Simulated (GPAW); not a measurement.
Computed O K edges (GPAW, LDA, excited-electron core hole (neutral cell), supercells with 5.5 to 6.8 Å between holes, Gaussian full width 0.9 eV up to 4 eV, rising linearly to 3.5 eV at 25 eV) of these absorbers are given in random order:
A. Ca3SnO (Pm-3m): 6 Ca at 2.42 Å (octahedral, site symmetry m-3m)
B. LiTi2O4 (Fd-3m): 3 Ti at 1.98 Å and 1 Li at 2.03 Å (distorted tetrahedral, site symmetry 3m)
C. NaNiO2 (C2/m): 2 Ni at 1.95 Å, 1 Ni at 2.17 Å, 2 Na at 2.29 Å and 1 Na at 2.34 Å (distorted octahedral, site symmetry m)

Energy from 524.1 eV of photon energy (total-energy differences, less 8.8 eV, the free-atom term for the hole's spin; none where the hole was spin-polarised); mean of 1 over the first 20 eV. In the free atom LDA prices this hole about 4 eV below PBE, which is itself good to a few eV.

| E (eV) | spectrum 1 | spectrum 2 | spectrum 3 |
| --- | --- | --- | --- |
| -2.0 | 0.00 | 0.00 | 0.00 |
| -1.0 | 0.00 | 0.00 | 0.01 |
| 0.0 | 0.00 | 0.00 | 0.64 |
| 1.0 | 0.00 | 0.00 | 1.26 |
| 2.0 | 0.82 | 0.30 | 0.06 |
| 3.0 | 1.44 | 1.88 | 0.00 |
| 4.0 | 0.18 | 1.42 | 0.09 |
| 5.0 | 2.06 | 0.87 | 0.36 |
| 6.0 | 1.01 | 2.80 | 0.90 |
| 7.0 | 0.78 | 1.85 | 1.43 |
| 8.0 | 1.53 | 0.57 | 2.00 |
| 9.0 | 0.34 | 1.08 | 2.35 |
| 10.0 | 0.62 | 0.55 | 1.78 |
| 11.0 | 1.14 | 0.42 | 1.42 |
| 12.0 | 1.61 | 0.52 | 1.27 |
| 13.0 | 1.40 | 0.54 | 0.94 |
| 14.0 | 1.04 | 0.61 | 0.71 |
| 15.0 | 0.86 | 0.84 | 0.84 |
| 16.0 | 0.94 | 0.96 | 1.04 |
| 17.0 | 1.04 | 0.92 | 1.09 |
| 18.0 | 0.91 | 0.85 | 0.95 |
| 19.0 | 0.76 | 0.80 | 0.76 |
| 20.0 | 0.74 | 0.80 | 0.63 |
| 21.0 | 0.64 | 0.91 | 0.59 |
| 22.0 | 0.47 | 1.01 | 0.56 |
| 23.0 | 0.38 | 0.98 | 0.50 |
| 24.0 | 0.45 | 0.90 | 0.47 |
| 25.0 | 0.59 | 0.83 | 0.49 |
| 26.0 | 0.70 | 0.78 | 0.54 |
| 27.0 | 0.76 | 0.76 | 0.61 |
| 28.0 | 0.78 | 0.78 | 0.68 |
| 29.0 | 0.79 | 0.81 | 0.75 |
| 30.0 | 0.78 | 0.85 | 0.81 |

Question: Which spectrum belongs to which crystal?

Spectrum 1 is B (rising edge 526.0 eV, maxima 0.6 eV (1.67) and 3.3 eV (2.67) above its zero). Spectrum 2 is A (rising edge 526.4 eV, maxima 0.8 eV (1.89) and 3.7 eV (2.80) above its zero). Spectrum 3 is C (rising edge 524.1 eV, maxima 0.8 eV (1.32) and 8.8 eV (2.37) above its zero). After the best relative shift (up to 4 eV allowed) the most alike pair, LiTi2O4 (Fd-3m) and Ca3SnO (Pm-3m), differs by 49 % r.m.s., the least alike, NaNiO2 (C2/m) and LiTi2O4 (Fd-3m), by 61 %. Between 0 and 20 eV on the axis shown, these two part most near 5.2 eV, where LiTi2O4 (Fd-3m) is higher by 2.1. The rising edges span 2.3 eV, lowest for NaNiO2 (C2/m).

The hole lies in one spin channel, while the script sums the empty states of both and takes the lower zero; where the two channels are split, this blurs and shifts the curve. The spins start antiferromagnetically in a simple order, which needn't be the measured one; gap and edge can depend on it. Lifetime broadening is put in by hand, and intensities beyond about 20 eV depend on it. Meshes are coarse enough for small ripples in NaNiO2 (C2/m). No gap over 0.35 eV is found on the unit cell's mesh (right for a metal, a fault of the functional for a small-gap or correlated insulator) in Ca3SnO (Pm-3m), LiTi2O4 (Fd-3m) and NaNiO2 (C2/m). Some cells keep the holes under 6.5 Å apart, so shapes are probably not fully converged. The structures are entries of the Crystallography Open Database, used as given.

Wall times in the study that this comes from, which may hold more runs than are used here (GPAW, cutoff 500 eV), on shared hosts:

| run | level | formula | atoms | k-mesh | spectrum's k-mesh | empty bands | core hole | hardware | runs | wall time |
| --- | --- | --- | --- | --- | --- | --- | --- | --- | --- | --- |
| SCF | LDA, spin-polarised | NaNiO2 | 8 | 3×6×6 | – | – | – | 4 MPI ranks of Arm Neoverse V1 | 1 | 95 s |
| SCF | LDA, spin-polarised | NaNiO2 | 16 | 3×4×3 | – | – | – | 4 MPI ranks of Arm Neoverse V1 | 1 | 2.3 min |
| core-level spectrum | LDA, spin-polarised | NaNiO2 | 16 | 3×4×3 | 4×4×4 | 118 | XCH | 4 MPI ranks of Arm Neoverse V1 | 1 | 9.7 min |
| SCF | LDA | LiTi2O4 | 14 | 5×5×5 | – | – | – | 4 MPI ranks of Arm Neoverse V2 | 2 | 43 s each |
| core-level spectrum | LDA | LiTi2O4 | 14 | 5×5×5 | 6×6×6 | 111 | XCH | 4 MPI ranks of Arm Neoverse V2 | 1 | 2.5 min |
| SCF | LDA | Ca3SnO | 5 | 5×5×5 | – | – | – | 4 MPI ranks of Arm Neoverse V1 | 1 | 8.6 s |
| SCF | LDA | Ca3SnO | 10 | 5×5×5 | – | – | – | 4 MPI ranks of Arm Neoverse V1 | 1 | 33 s |
| core-level spectrum | LDA | Ca3SnO | 10 | 5×5×5 | 7×7×7 | 137 | XCH | 4 MPI ranks of Arm Neoverse V1 | 1 | 3.7 min |

[Hosts, paths, dates, database ids (printed as entryN), source tags and the programs' standing remarks are cut or masked in the printed files.]
